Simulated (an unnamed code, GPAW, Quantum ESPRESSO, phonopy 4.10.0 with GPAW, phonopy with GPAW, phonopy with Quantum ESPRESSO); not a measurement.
# PbS (Galena): converging finite-displacement phonons, part 2 of 3

Which setting is enough for the force constants of PbS (Galena)?

Quantum ESPRESSO 7.5; DFT LDA, plane waves, GBRV ultrasoft pseudopotentials (first level; the others are named where they enter).

So far, highest optical zone-centre mode (no LO-TO term) (cm⁻¹): step 5 (from forces to phonons, Quantum ESPRESSO LDA (own cell)) 78.6; step 7 (from forces to phonons, shift 0.02 Å, LDA, phonopy 4.10.0 with GPAW) 74.3.

The database entry behind the starting cell differs from later determinations by our own check (about 0.1 % short), so it need not match the best structure at ambient conditions.

### Step 10. From forces to phonons, shift 0.001 Å

Level of this step: DFT LDA, scalar-relativistic, plane waves, GPAW PAW setups (phonopy 4.10.0 with GPAW).

phonons.py

```python
import numpy as np
import phonopy

ph = phonopy.load('phonopy_disp.yaml', produce_fc=False, is_nac=False)
f = np.load('forces.npy')
ph.forces = f - f.mean(axis=1, keepdims=True)
ph.produce_force_constants()
ph.symmetrize_force_constants()
ph.run_qpoints([[0, 0, 0]])
print('THz', np.round(ph.qpoints.frequencies[0], 3))
ph.set_irreps([0, 0, 0], degeneracy_tolerance=0.05)
ph.show_irreps()
```

Run with:

```console
python phonons.py
```

Log:

```text
THz [0.    0.    0.    2.216 2.216 2.216]

-------------------------------
  Irreducible representations
-------------------------------
q-point: [0. 0. 0.]
Point group: m-3m
Point group at q-point: m-3m

Original rotation matrices:

     1         2         3         4         5         6
 --------  --------  --------  --------  --------  --------
  1  0  0  -1  0  0   1  1  1  -1 -1 -1   0  1  0   0 -1  0
  0  1  0   0 -1  0   0  0 -1   0  0  1   1  0  0  -1  0  0
  0  0  1   0  0 -1  -1  0  0   1  0  0  -1 -1 -1   1  1  1

     7         8         9        10        11        12
 --------  --------  --------  --------  --------  --------
[...]
13        14        15        16        17        18
 --------  --------  --------  --------  --------  --------
[...]
37        38        39        40        41        42
[...]
43        44        45        46        47        48
[...]
Transformation matrix:

-0.500  0.000 -0.500
 0.000  0.500  0.500
 0.500  0.500  0.000

Rotation matrices after transformation matrix:

[...]
C4        S4       C4^2       sgh       C2        sgd
[...]
C4^2       sgh       C2        sgd       C3        S6
[...]
C2        sgd       C3        S6        C4        S4
[...]
C3        S6        C2        sgd       C3        S6
[...]
C4        S4        C3        S6        C4        S4
[...]
C3        S6        C2        sgd       C3        S6
 --------  --------  --------  --------  --------  --------
[...]
C2        sgd       C3        S6        C4        S4
 --------  --------  --------  --------  --------  --------
[...]
0  0 -1   0  0  1   0  0 -1   0  0  1   0  0 -1   0  0  1
  0 -1  0   0  1  0  -1  0  0   1  0  0   0  1  0   0 -1  0

Character table:

  1 (  -0.000): T1u
    ( 3,   0.0) ( 3, 180.0) ( 1,   0.0) ( 1, 180.0) ( 1, 180.0) ( 1,   0.0)
    ( 1,   0.0) ( 1, 180.0) ( 1, 180.0) ( 1,   0.0) ( 1, 180.0) ( 1,   0.0)
    ( 1, 180.0) ( 1,   0.0) ( 1, 180.0) ( 1,   0.0) ( 0,   0.0) ( 0,   0.0)
[...]
4 (   2.216): T1u
[...]
( 0,   0.0) ( 0,   0.0) ( 1, 180.0) ( 1,   0.0) ( 0,   0.0) ( 0,   0.0)
    ( 1, 180.0) ( 1,   0.0) ( 0,   0.0) ( 0,   0.0) ( 1,   0.0) ( 1, 180.0)
```

The highest optical mode goes from 79 cm⁻¹ in the first run to 74 cm⁻¹ in the same cell.

### Step 11. Side by side: Quantum ESPRESSO LDA GBRV ultrasoft 40 (own cell) and GPAW LDA 500, shift 0.001 A

Numbers from this step:

```
root-mean-square difference : 4.68 cm⁻¹
largest difference          : 4.68 cm⁻¹
```

Optical modes, paired by symmetry label. Frequencies side by side, by row:

| q (reciprocal lattice) | mode | Quantum ESPRESSO LDA GBRV ultrasoft 40 (own cell) (cm⁻¹) | GPAW LDA 500, shift 0.001 A (cm⁻¹) |
| --- | --- | --- | --- |
| 0 0 0 | 4 | 78.61 | 73.93 |
| 0 0 0 | 5 | 78.61 | 73.93 |
| 0 0 0 | 6 | 78.61 | 73.93 |

The largest difference on the solved modes is 4.7 cm⁻¹, 6.0 % of the first level's highest frequency, on a mode that goes from 79 to 74 cm⁻¹.

### Step 12. Displaced cells, shift 0.005 Å

forces.py

```python
import os
import numpy as np
from ase.io import read, write
from gpaw import GPAW, PW, FermiDirac
from glob import glob
from ase.parallel import parprint, world

def calculator(label):
    return GPAW(mode=PW(500), xc='LDA', kpts={'size': (10, 10, 10), 'gamma': True}, occupations=FermiDirac(0.1),
                convergence={'forces': 1e-4, 'density': 1e-7}, maxiter=200, txt=label + '.txt')

forces = []
for name in sorted(glob('POSCAR-*')):
    atoms = read(name, format='vasp')
    atoms.calc = calculator(name.replace('POSCAR', 'disp'))
    forces.append(atoms.get_forces())
    parprint(name, 'energy', round(atoms.get_potential_energy(), 6), 'eV  largest force', round(float(abs(forces[-1]).max()), 5), 'eV/A', flush=True)
if world.rank == 0:
    np.save('forces.npy', np.array(forces))
```

POSCAR

```
Pb S 
 1.0000000000000000
    -2.9202496000000013    0.0000000000000000    2.9202496000000013
     0.0000000000000000    2.9202496000000004    2.9202496000000004
    -2.9202496000000013    2.9202496000000009    0.0000000000000000
 Pb  S  
   1   1
Direct
 -0.0000000000000000  0.0000000000000000 -0.0000000000000000
  0.5000000000000000  0.5000000000000001  0.5000000000000000
```

displace.py

```python
import phonopy
from phonopy.interface.calculator import read_crystal_structure, write_supercells_with_displacements

cell, info = read_crystal_structure('POSCAR', interface_mode='vasp')
ph = phonopy.Phonopy(cell, supercell_matrix=[1, 1, 1], primitive_matrix='P')
ph.generate_displacements(distance=0.005)
write_supercells_with_displacements('vasp', ph.supercell, ph.supercells_with_displacements)
ph.save('phonopy_disp.yaml')
print(len(ph.supercells_with_displacements), 'displaced supercells of', len(ph.supercell), 'atoms')
```

Run with:

```console
python displace.py
mpirun -n 4 gpaw python forces.py
```

Log:

```text
POSCAR-001 energy -10.249071 eV  largest force 0.00197 eV/A
POSCAR-002 energy -10.249071 eV  largest force 0.00197 eV/A
```

The largest force component is 0.0020 eV/Å; forces this small want a tight SCF.

### Step 13. Force constants by phonopy, shift 0.005 Å

phonons.py is that of step 10.

Run with:

```console
python phonons.py
```

Log:

```text
THz [0.    0.    0.    2.217 2.217 2.217]

-------------------------------
  Irreducible representations
-------------------------------
q-point: [0. 0. 0.]
Point group: m-3m
Point group at q-point: m-3m

Original rotation matrices:

     1         2         3         4         5         6
 --------  --------  --------  --------  --------  --------
  1  0  0  -1  0  0   1  1  1  -1 -1 -1   0  1  0   0 -1  0
  0  1  0   0 -1  0   0  0 -1   0  0  1   1  0  0  -1  0  0
  0  0  1   0  0 -1  -1  0  0   1  0  0  -1 -1 -1   1  1  1

     7         8         9        10        11        12
 --------  --------  --------  --------  --------  --------
[...]
13        14        15        16        17        18
 --------  --------  --------  --------  --------  --------
[...]
37        38        39        40        41        42
[...]
43        44        45        46        47        48
[...]
Transformation matrix:

-0.500  0.000 -0.500
 0.000  0.500  0.500
 0.500  0.500  0.000

Rotation matrices after transformation matrix:

[...]
C4        S4       C4^2       sgh       C2        sgd
[...]
C4^2       sgh       C2        sgd       C3        S6
[...]
C2        sgd       C3        S6        C4        S4
[...]
C3        S6        C2        sgd       C3        S6
[...]
C4        S4        C3        S6        C4        S4
[...]
C3        S6        C2        sgd       C3        S6
 --------  --------  --------  --------  --------  --------
[...]
C2        sgd       C3        S6        C4        S4
 --------  --------  --------  --------  --------  --------
[...]
0  0 -1   0  0  1   0  0 -1   0  0  1   0  0 -1   0  0  1
  0 -1  0   0  1  0  -1  0  0   1  0  0   0  1  0   0 -1  0

Character table:

  1 (  -0.000): T1u
    ( 3,   0.0) ( 3, 180.0) ( 1,   0.0) ( 1, 180.0) ( 1, 180.0) ( 1,   0.0)
    ( 1,   0.0) ( 1, 180.0) ( 1, 180.0) ( 1,   0.0) ( 1, 180.0) ( 1,   0.0)
    ( 1, 180.0) ( 1,   0.0) ( 1, 180.0) ( 1,   0.0) ( 0,   0.0) ( 0,   0.0)
[...]
4 (   2.217): T1u
[...]
( 0,   0.0) ( 0,   0.0) ( 1, 180.0) ( 1,   0.0) ( 0,   0.0) ( 0,   0.0)
    ( 1, 180.0) ( 1,   0.0) ( 0,   0.0) ( 0,   0.0) ( 1,   0.0) ( 1, 180.0)
```

The highest optical mode goes from 79 cm⁻¹ in the first run to 74 cm⁻¹ in the same cell.

### Step 14. Side by side: Quantum ESPRESSO LDA GBRV ultrasoft 40 (own cell) and GPAW LDA 500, shift 0.005 A

Worked out from the results:

- root-mean-square difference: 4.66 cm⁻¹
- largest difference: 4.66 cm⁻¹

Optical modes, paired by symmetry label. Frequencies side by side, by row:

| q (reciprocal lattice) | mode | Quantum ESPRESSO LDA GBRV ultrasoft 40 (own cell) (cm⁻¹) | GPAW LDA 500, shift 0.005 A (cm⁻¹) |
| --- | --- | --- | --- |
| 0 0 0 | 4 | 78.61 | 73.95 |
| 0 0 0 | 5 | 78.61 | 73.95 |
| 0 0 0 | 6 | 78.61 | 73.95 |

The largest difference on the solved modes is 4.7 cm⁻¹, 5.9 % of the first level's highest frequency, on a mode that goes from 79 to 74 cm⁻¹.

### Step 15. Forces on displaced atoms, shift 0.05 Å

forces.py is that of step 12.

POSCAR is that of step 12.

Edit displace.py of step 12 so:

```diff
@@ -5,3 +5,3 @@
 ph = phonopy.Phonopy(cell, supercell_matrix=[1, 1, 1], primitive_matrix='P')
-ph.generate_displacements(distance=0.005)
+ph.generate_displacements(distance=0.05)
 write_supercells_with_displacements('vasp', ph.supercell, ph.supercells_with_displacements)
```

Run with:

```console
python displace.py
mpirun -n 4 gpaw python forces.py
```

Log:

```text
POSCAR-001 energy -10.248413 eV  largest force 0.02101 eV/A
POSCAR-002 energy -10.248413 eV  largest force 0.02101 eV/A
```

The largest force component is 0.021 eV/Å.

### Step 16. Force constants by phonopy, shift 0.05 Å

phonons.py is that of step 13.

Run with:

```console
python phonons.py
```

Log:

```text
THz [0.    0.    0.    2.286 2.286 2.286]

-------------------------------
  Irreducible representations
-------------------------------
q-point: [0. 0. 0.]
Point group: m-3m
Point group at q-point: m-3m

Original rotation matrices:

     1         2         3         4         5         6
 --------  --------  --------  --------  --------  --------
  1  0  0  -1  0  0   1  1  1  -1 -1 -1   0  1  0   0 -1  0
  0  1  0   0 -1  0   0  0 -1   0  0  1   1  0  0  -1  0  0
  0  0  1   0  0 -1  -1  0  0   1  0  0  -1 -1 -1   1  1  1

     7         8         9        10        11        12
 --------  --------  --------  --------  --------  --------
[...]
13        14        15        16        17        18
 --------  --------  --------  --------  --------  --------
[...]
37        38        39        40        41        42
[...]
43        44        45        46        47        48
[...]
Transformation matrix:

-0.500  0.000 -0.500
 0.000  0.500  0.500
 0.500  0.500  0.000

Rotation matrices after transformation matrix:

[...]
C4        S4       C4^2       sgh       C2        sgd
[...]
C4^2       sgh       C2        sgd       C3        S6
[...]
C2        sgd       C3        S6        C4        S4
[...]
C3        S6        C2        sgd       C3        S6
[...]
C4        S4        C3        S6        C4        S4
[...]
C3        S6        C2        sgd       C3        S6
 --------  --------  --------  --------  --------  --------
[...]
C2        sgd       C3        S6        C4        S4
 --------  --------  --------  --------  --------  --------
[...]
0  0 -1   0  0  1   0  0 -1   0  0  1   0  0 -1   0  0  1
  0 -1  0   0  1  0  -1  0  0   1  0  0   0  1  0   0 -1  0

Character table:

  1 (  -0.000): T1u
    ( 3,   0.0) ( 3, 180.0) ( 1,   0.0) ( 1, 180.0) ( 1, 180.0) ( 1,   0.0)
    ( 1,   0.0) ( 1, 180.0) ( 1, 180.0) ( 1,   0.0) ( 1, 180.0) ( 1,   0.0)
    ( 1, 180.0) ( 1,   0.0) ( 1, 180.0) ( 1,   0.0) ( 0,   0.0) ( 0,   0.0)
[...]
4 (   2.286): T1u
[...]
( 0,   0.0) ( 0,   0.0) ( 1, 180.0) ( 1,   0.0) ( 0,   0.0) ( 0,   0.0)
    ( 1, 180.0) ( 1,   0.0) ( 0,   0.0) ( 0,   0.0) ( 1,   0.0) ( 1, 180.0)
```

The highest optical mode goes from 78.6 cm⁻¹ in the first run to 76.3 cm⁻¹ in the same cell.

### Step 17. Side by side: Quantum ESPRESSO LDA GBRV ultrasoft 40 (own cell) and GPAW LDA 500, shift 0.05 A

Modes are paired by rank here, not by symmetry.

Numbers from this step:

```yaml
root_mean_square_difference: 2.34 cm⁻¹
largest_difference: 2.34 cm⁻¹
```

Mode numbers are those of the first run; the acoustic modes at Γ are left out. Frequencies side by side, by row:

| q (reciprocal lattice) | mode | Quantum ESPRESSO LDA GBRV ultrasoft 40 (own cell) (cm⁻¹) | GPAW LDA 500, shift 0.05 A (cm⁻¹) |
| --- | --- | --- | --- |
| 0 0 0 | 4 | 78.61 | 76.27 |
| 0 0 0 | 5 | 78.61 | 76.27 |
| 0 0 0 | 6 | 78.61 | 76.27 |

The largest difference on the solved modes is 2.3 cm⁻¹, 3.0 % of the first level's highest frequency.

### Step 18. Displaced cells, shift 0.1 Å

forces.py is that of step 15.

POSCAR is that of step 15.

Edit displace.py of step 15 so:

```diff
@@ -5,3 +5,3 @@
 ph = phonopy.Phonopy(cell, supercell_matrix=[1, 1, 1], primitive_matrix='P')
-ph.generate_displacements(distance=0.05)
+ph.generate_displacements(distance=0.1)
 write_supercells_with_displacements('vasp', ph.supercell, ph.supercells_with_displacements)
```

Run with:

```console
python displace.py
mpirun -n 4 gpaw python forces.py
```

Log:

```text
POSCAR-001 energy -10.246105 eV  largest force 0.04901 eV/A
POSCAR-002 energy -10.246105 eV  largest force 0.04901 eV/A
```

The largest force component is 0.049 eV/Å.

### Step 19. Force constants by phonopy, shift 0.1 Å

phonons.py is that of step 16.

Run with:

```console
python phonons.py
```

Log:

```text
THz [0.   0.   0.   2.47 2.47 2.47]

-------------------------------
  Irreducible representations
-------------------------------
q-point: [0. 0. 0.]
Point group: m-3m
Point group at q-point: m-3m

Original rotation matrices:

     1         2         3         4         5         6
 --------  --------  --------  --------  --------  --------
  1  0  0  -1  0  0   1  1  1  -1 -1 -1   0  1  0   0 -1  0
  0  1  0   0 -1  0   0  0 -1   0  0  1   1  0  0  -1  0  0
  0  0  1   0  0 -1  -1  0  0   1  0  0  -1 -1 -1   1  1  1

     7         8         9        10        11        12
 --------  --------  --------  --------  --------  --------
[...]
13        14        15        16        17        18
 --------  --------  --------  --------  --------  --------
[...]
37        38        39        40        41        42
[...]
43        44        45        46        47        48
[...]
Transformation matrix:

-0.500  0.000 -0.500
 0.000  0.500  0.500
 0.500  0.500  0.000

Rotation matrices after transformation matrix:

[...]
C4        S4       C4^2       sgh       C2        sgd
[...]
C4^2       sgh       C2        sgd       C3        S6
[...]
C2        sgd       C3        S6        C4        S4
[...]
C3        S6        C2        sgd       C3        S6
[...]
C4        S4        C3        S6        C4        S4
[...]
C3        S6        C2        sgd       C3        S6
 --------  --------  --------  --------  --------  --------
[...]
C2        sgd       C3        S6        C4        S4
 --------  --------  --------  --------  --------  --------
[...]
0  0 -1   0  0  1   0  0 -1   0  0  1   0  0 -1   0  0  1
  0 -1  0   0  1  0  -1  0  0   1  0  0   0  1  0   0 -1  0

Character table:

  1 (   0.000): T1u
    ( 3,   0.0) ( 3, 180.0) ( 1,   0.0) ( 1, 180.0) ( 1, 180.0) ( 1,   0.0)
    ( 1,   0.0) ( 1, 180.0) ( 1, 180.0) ( 1,   0.0) ( 1, 180.0) ( 1,   0.0)
    ( 1, 180.0) ( 1,   0.0) ( 1, 180.0) ( 1,   0.0) ( 0,   0.0) ( 0,   0.0)
[...]
4 (   2.470): T1u
[...]
( 0,   0.0) ( 0,   0.0) ( 1, 180.0) ( 1,   0.0) ( 0,   0.0) ( 0,   0.0)
    ( 1, 180.0) ( 1,   0.0) ( 0,   0.0) ( 0,   0.0) ( 1,   0.0) ( 1, 180.0)
```

The highest optical mode goes from 79 cm⁻¹ in the first run to 82 cm⁻¹ in the same cell.

### Step 20. Side by side: Quantum ESPRESSO LDA GBRV ultrasoft 40 (own cell) and GPAW LDA 500, shift 0.1 A

Worked out from the results:

```yaml
root_mean_square_difference: 3.78 cm⁻¹
largest_difference: 3.78 cm⁻¹
```

Optical modes, paired by symmetry label. Frequencies side by side, by row:

| q (reciprocal lattice) | mode | Quantum ESPRESSO LDA GBRV ultrasoft 40 (own cell) (cm⁻¹) | GPAW LDA 500, shift 0.1 A (cm⁻¹) |
| --- | --- | --- | --- |
| 0 0 0 | 4 | 78.61 | 82.39 |
| 0 0 0 | 5 | 78.61 | 82.39 |
| 0 0 0 | 6 | 78.61 | 82.39 |

The largest difference on the solved modes is 3.8 cm⁻¹, 4.8 % of the first level's highest frequency, on a mode that goes from 79 to 82 cm⁻¹.

(Part 2 of 3 ends here.)

[Host names and launcher messages were left out of these logs when they were recorded.]

[Logs are printed without paths, hosts, clocks, repeated set-up lines and the standing remarks that a program may print on its own settings, such as how far it seeks lower states.]

[Hosts, paths, dates, database ids (printed as entryN), source tags and the programs' standing remarks are cut or masked in the printed files.]
